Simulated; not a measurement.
# ZnH2O2 (model structure): what the settings do to the optical spectrum, part 2 of 2

Settings are changed, step by step, from a base run on ZnH2O2 (model structure). The cell was made here by substitution or stacking, whether or not such a phase is known.

DFT, PBE, plane-wave PAW, default files, scalar-relativistic, independent-particle optical response without local fields.

So far. Step 4 (Sum at the mesh points, 13×13×1): The static polarisability stays at 0.940 Å and the least direct gap stays at 2.37 eV, in 44 % of the base run's time.

## 6. Line width, 0.3 eV

Only the lines' width or shape changes, not the transitions.

File input.yaml:

```yaml
crystal:
  lattice:
    - [3.2378661932, -2.8e-09, 0.0]
    - [-1.6189330942, 2.8040743788, 0.0]
    - [0.0, 0.0, 18.99]
  atoms:
    - { symbol: Zn, position: [0.3333333333, 0.6666666667, 0.5] }
    - { symbol: O, position: [0.0, 0.0, 0.5541188449] }
    - { symbol: O, position: [0.6666666667, 0.3333333333, 0.4458811551] }
    - { symbol: H, position: [0.0, 0.0, 0.6050465996] }
    - { symbol: H, position: [0.6666666667, 0.3333333333, 0.3949534004] }
kpoints:
  mp_grid: { grid: [9, 9, 1] }
scf:
  occupations: { method: fixed }
hamiltonian:
  xc: pbe
  pseudopotentials: { kind: paw }
output:
  optics:
    e_range: [0, 20]
    de: 0.05
    sigma: 0.3
    nscf_kmesh: { grid: [15, 15, 1] }
    bands: { spectra_wanted_up_to: 20 }
```

Command:

```bash
dft run input.yaml --threads 4 --pin off --max-ram 8192MiB --backend cpu --events-out ev --progress --plain --runs-dir out
```

Numbers of over 12 decimals in the logs are rounded to 6 here.

Output:

```text
[...]
Crystal: 5 atoms, lattice volume = 172.414 Å³
Basis set: ecut = 420 eV, 3447 PW (Γ)
Bands: 18, of which v1, the nominal top of the filled ones, is band 13 counted from 1 (12 counted from 0)
[...]
k-points: 12 of 81
[...]
SCF 1 converged in 9 iterations: F = -4486.219459 eV  dr2 = 7.30e-12
[...]
SCF converged after 9 iterations
Free energy (F): -4486.219459 eV
[...]
Fermi energy:    -2.035416 eV
[...]
(head of the table of spectra)
# eps_inf(xx yy zz) = 1.622709 1.622709 1.559400
# eps_inf_bands = all
# eps_inf_summed_bands(xx yy zz) = 1.590932 1.590932 1.531830
# eps_inf_completed(xx yy zz) = 1.622709 1.622709 1.559400
# k_sum = mesh_cells
# eps2_relative_error = 0.0100
# eps_inf_relative_error = 0.0044
# f_sum_n_eff(xx yy zz) = 10.899035 10.899035 12.232906 of n_electrons = 26.000000
# f_sum_n_eff_momentum_only(xx yy zz) = 10.117824 10.117824 11.327357
# n_bands = 71
# n_bands_set_by = photon_energy
# valid_up_to_ev = 25.998222
# evaluated_top_ev = 51.350000
# all_electron_strengths = true
# band_completion = completed
# lanczos_steps = 7
# wanted_up_to_ev = 20.000000
# change_inside_cells = 0.0004 (estimated)
```

The job ended after 4.9 s (4 threads of AMD EPYC 9R45, shared host; peak memory 0.96 GiB).

Numbers from this step:

```
static polarisability along x                         : 0.9410 Å
onset (0.5 % absorbance, or the direct gap if higher) : 3.012 eV
strongest absorbance peak                             : 14.28 eV
peak absorbance                                       : 9.615 %
bands summed                                          : 71
spectra valid up to                                   : 26.00 eV
program's estimate of the k-sum error in Im epsilon   : 1 %
electrons in the f-sum                                : 10.90
```

The absorbance of the free sheet has structure finer than the step of the table below, so its rows give means over 0.5 eV, whole bins alone (the curve runs from 0 to 20 eV). Peaks (eV: height): base run 9.25: 6.52, 10.85: 6.45, 14.25: 12.0, 14.90: 11.3, 16.75: 6.47, 18.50: 5.46, 19.35: 5.39; line width, 0.3 eV 9.30: 6.18, 14.30: 9.61.

The runs together. Absorbance of the free sheet against photon energy; means over each step:

```
photon energy (eV)  base run (%)  line width, 0.3 eV (%)
               1.5             0                       0
               2.0             0                 0.00479
               2.5        0.0812                  0.0932
               3.0         0.399                   0.548
               3.5          1.91                    1.67
               4.0          1.56                    1.58
               4.5          1.19                    1.22
               5.0          1.32                    1.32
               5.5          1.48                    1.49
               6.0          1.71                    1.78
               6.5          2.50                    2.46
               7.0          2.97                    2.92
               7.5          3.10                    3.13
               8.0          3.52                    3.64
               8.5          5.03                    4.95
               9.0          5.93                    5.86
               9.5          5.95                    5.93
              10.0          5.62                    5.57
              10.5          5.16                    5.39
              11.0          5.88                    5.67
              11.5          5.33                    5.30
              12.0          4.88                    5.05
              12.5          6.09                    5.97
              13.0          6.24                    6.36
              13.5          7.26                    7.21
              14.0          8.67                    8.65
              14.5          8.86                    9.09
              15.0          7.96                    7.75
              15.5          6.21                    6.19
              16.0          5.65                    5.76
              16.5          5.80                    5.79
              17.0          5.33                    5.21
              17.5          4.19                    4.36
              18.0          4.76                    4.72
              18.5          4.99                    4.84
              19.0          4.21                    4.40
              19.5          4.51                    4.41
```

The static polarisability hardly moves (0.9401 to 0.9410 Å), the least direct gap stays at 2.37 eV, the onset goes from 3.11 to 3.01 eV and the strongest peak goes from 14.2 to 14.3 eV, in 78 % of the base run's time.

## 7. Open boundary along the normal

Images of the sheet along the normal can still act on each other, so their distance or their coupling is changed.

Changes to input.yaml since step 6:

```diff
@@ -11,2 +11,3 @@
     - { symbol: H, position: [0.6666666667, 0.3333333333, 0.3949534004] }
+  periodic: [true, true, false]
 kpoints:
@@ -22,3 +23,3 @@
     de: 0.05
-    sigma: 0.3
+    sigma: 0.05
     nscf_kmesh: { grid: [15, 15, 1] }
```

Output:

```text
[...]
Crystal: 5 atoms, lattice volume = 288.532 Å³
Basis set: ecut = 420 eV, 5735 PW (Γ)
Bands: 18, of which v1, the nominal top of the filled ones, is band 13 counted from 1 (12 counted from 0)
[...]
k-points: 12 of 81
[...]
SCF 1 converged in 10 iterations: F = -4486.219612 eV  dr2 = 3.21e-13
[...]
SCF converged after 10 iterations
Free energy (F): -4486.219612 eV
[...]
Fermi energy:    -4.010222 eV
[...]
(head of the table of spectra)
# eps_inf(xx yy zz) = 1.371721 1.371721 1.334132
# eps_inf_bands = all
# eps_inf_summed_bands(xx yy zz) = 1.351374 1.351374 1.316728
# eps_inf_completed(xx yy zz) = 1.371721 1.371721 1.334132
# k_sum = mesh_cells
# eps2_relative_error = 0.0005
# eps_inf_relative_error = 0.0054
# f_sum_n_eff(xx yy zz) = 10.588996 10.588996 12.024396 of n_electrons = 26.000000
# f_sum_n_eff_momentum_only(xx yy zz) = 9.884850 9.884850 11.176897
# n_bands = 97
# n_bands_set_by = photon_energy
# valid_up_to_ev = 26.370417
# evaluated_top_ev = 48.800000
# all_electron_strengths = true
# band_completion = completed
# lanczos_steps = 6
# wanted_up_to_ev = 20.000000
# change_inside_cells = 0.0002 (estimated)
```

Elapsed: 12 s, on 4 threads; peak memory 1.4 GiB.

Numbers from this step:

| Quantity | Value |
| --- | --- |
| static polarisability along x | 0.9401 Å |
| onset (0.5 % absorbance, or the direct gap if higher) | 3.109 eV |
| strongest absorbance peak | 14.24 eV |
| peak absorbance | 11.60 % |
| least direct gap on the mesh | 2.368 eV |
| bands summed | 97 |
| spectra valid up to | 26.37 eV |
| program's estimate of the k-sum error in Im epsilon | 0.05 % |
| electrons in the f-sum | 10.59 |

The absorbance of the free sheet has structure finer than the step of the table below, so its rows give means over 1 eV, whole bins alone (the curve runs from 0 to 20 eV). Peaks (eV: height): base run 9.2: 6.52, 10.8: 6.45, 14.2: 12.0, 14.9: 11.3, 16.8: 6.47, 18.5: 5.46, 19.4: 5.39; open boundary along the normal 9.2: 6.45, 11.1: 6.84, 12.3: 6.75, 13.7: 9.41, 14.2: 11.6, 14.8: 9.75, 15.6: 6.74.

The runs together. The absorbance of the free sheet by photon energy; means over each step:

```
photon energy (eV)  base run (%)  open boundary along the normal (%)
                 1             0                                   0
                 2       0.00632                             0.00616
                 3         0.689                               0.685
                 4          1.60                                1.61
                 5          1.32                                1.25
                 6          1.85                                1.95
                 7          2.86                                2.67
                 8          3.73                                3.95
                 9          5.91                                5.78
                10          5.51                                5.56
                11          5.52                                5.62
                12          5.17                                5.39
                13          6.48                                5.97
                14          8.72                                8.90
                15          7.52                                7.51
                16          5.81                                5.92
                17          5.12                                5.06
                18          4.75                                4.73
                19          4.54                                4.63
```

The static polarisability stays at 0.940 Å, the least direct gap stays at 2.37 eV, the onset stays at 3.11 eV and the strongest peak stays at 14.2 eV, at 1.9 times the base run's time.

## 8. Settings drawn wide

A setting or two is moved away from the usual value to see whether the spectrum cares.

Changes to input.yaml since step 7:

```diff
@@ -11,3 +11,2 @@
     - { symbol: H, position: [0.6666666667, 0.3333333333, 0.3949534004] }
-  periodic: [true, true, false]
 kpoints:
@@ -18,3 +17,3 @@
   xc: pbe
-  pseudopotentials: { kind: paw }
+  pseudopotentials: { kind: paw_fr }
 output:
@@ -26 +25,5 @@
     bands: { spectra_wanted_up_to: 20 }
+magnetization:
+  noncollinear: true
+  spin_orbit: true
+accuracy: medium
```

Output:

```text
[...]
Crystal: 5 atoms, lattice volume = 172.414 Å³
Basis set: ecut = 420 eV, 3447 PW (Γ)
Bands: 36, of which v1, the nominal top of the filled ones, is band 26 counted from 1 (25 counted from 0)
[...]
k-points: 12 of 81
[...]
SCF 1 converged in 12 iterations: F = -4486.288531 eV  dr2 = 4.99e-13
[...]
SCF converged after 12 iterations
Magnetization: |M| = 0.0000 μB,  M = (+0.0000, +0.0000, +0.0000) μB
[...]
Free energy (F): -4486.288531 eV
[...]
Fermi energy:    -2.018481 eV
[...]
(head of the table of spectra)
# eps_inf(xx yy zz) = 1.622230 1.622230 1.559272
# eps_inf_bands = all
# eps_inf_summed_bands(xx yy zz) = 1.588387 1.588387 1.530130
# eps_inf_completed(xx yy zz) = 1.622230 1.622230 1.559272
# k_sum = mesh_cells
# eps2_relative_error = 0.0005
# eps_inf_relative_error = 0.0041
# f_sum_n_eff(xx yy zz) = 10.607099 10.607099 12.017855 of n_electrons = 26.000000
# f_sum_n_eff_momentum_only(xx yy zz) = 9.903336 9.903336 11.168944
# n_bands = 135
# n_bands_set_by = photon_energy
# valid_up_to_ev = 25.927587
# evaluated_top_ev = 48.800000
# all_electron_strengths = true
# band_completion = completed
# lanczos_steps = 8
# wanted_up_to_ev = 20.000000
# change_inside_cells = 0.0004 (estimated)
```

Run time: 49 s. Hardware: 4 threads; peak memory 2.1 GiB.

Numbers from this step:

```
static polarisability along x                         : 0.9403 Å
onset (0.5 % absorbance, or the direct gap if higher) : 3.112 eV
strongest absorbance peak                             : 14.26 eV
peak absorbance                                       : 12.38 %
least direct gap on the mesh                          : 2.349 eV
bands summed                                          : 135
spectra valid up to                                   : 25.93 eV
electrons in the f-sum                                : 10.61
```

The absorbance of the free sheet has structure finer than the step of the table below, so its rows give means over 1 eV, whole bins alone (the curve runs from 0 to 20 eV). Peaks (eV: height): base run 9.2: 6.52, 10.8: 6.45, 14.2: 12.0, 14.9: 11.3, 16.8: 6.47, 18.5: 5.46, 19.4: 5.39; settings drawn wide 9.2: 6.51, 10.8: 6.47, 14.2: 12.3, 14.9: 11.3, 18.5: 5.45, 19.4: 5.34.

The runs together. Table of absorbance of the free sheet by photon energy; means over each step:

```
photon energy (eV)  base run (%)  settings drawn wide (%)
                 1             0                        0
                 2       0.00632                  0.00652
                 3         0.689                    0.690
                 4          1.60                     1.60
                 5          1.32                     1.32
                 6          1.85                     1.85
                 7          2.86                     2.87
                 8          3.73                     3.73
                 9          5.91                     5.91
                10          5.51                     5.52
                11          5.52                     5.50
                12          5.17                     5.19
                13          6.48                     6.49
                14          8.72                     8.71
                15          7.52                     7.53
                16          5.81                     5.81
                17          5.12                     5.11
                18          4.75                     4.74
                19          4.54                     4.56
```

The static polarisability stays at 0.940 Å, the least direct gap goes from 2.37 to 2.35 eV, the onset stays at 3.11 eV and the strongest peak hardly moves (14.24 to 14.26 eV), at 7.8 times the base run's time.

## 9. Cost and result

Missteps, static runs and runs along another axis are left out of this table.

Times are for 4 threads of AMD EPYC 9R45, shared host. The runs compared:

```
no.                                                run  least direct gap on the mesh (eV)  static polarisability along x (Å)   time  memory (GiB)
  1                                           spectrum                              2.366                             0.9401  6.2 s           1.1
  2  sum at the mesh points, 13×13×1 (k not converged)                              2.366                             0.9400  2.8 s          0.56
  3                                 line width, 0.3 eV                              2.366                             0.9410  4.9 s          0.96
  4                     open boundary along the normal                              2.368                             0.9401   12 s           1.4
  5                                settings drawn wide                              2.349                             0.9403   49 s           2.1
```

## 10. Outcome

```yaml
static_polarisability_along_x: 0.940 Å
onset_0p5_absorbance_or_the_direct_gap_if_higher: 3.11 eV
strongest_absorbance_peak: 14.2 eV
peak_absorbance: 12.0 %
```

**Reading.** The static polarisability changes by under 1 % in “line width, 0.3 eV”, “settings drawn wide”, “sum at the mesh points, 13×13×1” and “open boundary along the normal”. The absorbance passes 0.5 % only at 3.11 eV, 0.75 eV above the least direct gap: the lowest transitions are weak or forbidden for this polarisation, or few states take part. Excitons and phonon-assisted transitions are missing, and so are local fields; PBE gaps are as a rule too small, which pulls the onset down and the polarisability up. In the base run ε includes the program's bounded estimate of what the bands above those summed add. In the base run the cell is 19.0 Å high, and the in-plane polarisability is (ε − 1) times that height over 4π; a run in another cell uses its own height.

[Logs are printed without paths, hosts, clocks, repeated set-up lines and the standing remarks that a program may print on its own settings, such as how far it seeks lower states.]

[Hosts, paths, dates, database ids (printed as entryN), source tags and the programs' standing remarks are cut or masked in the printed files.]
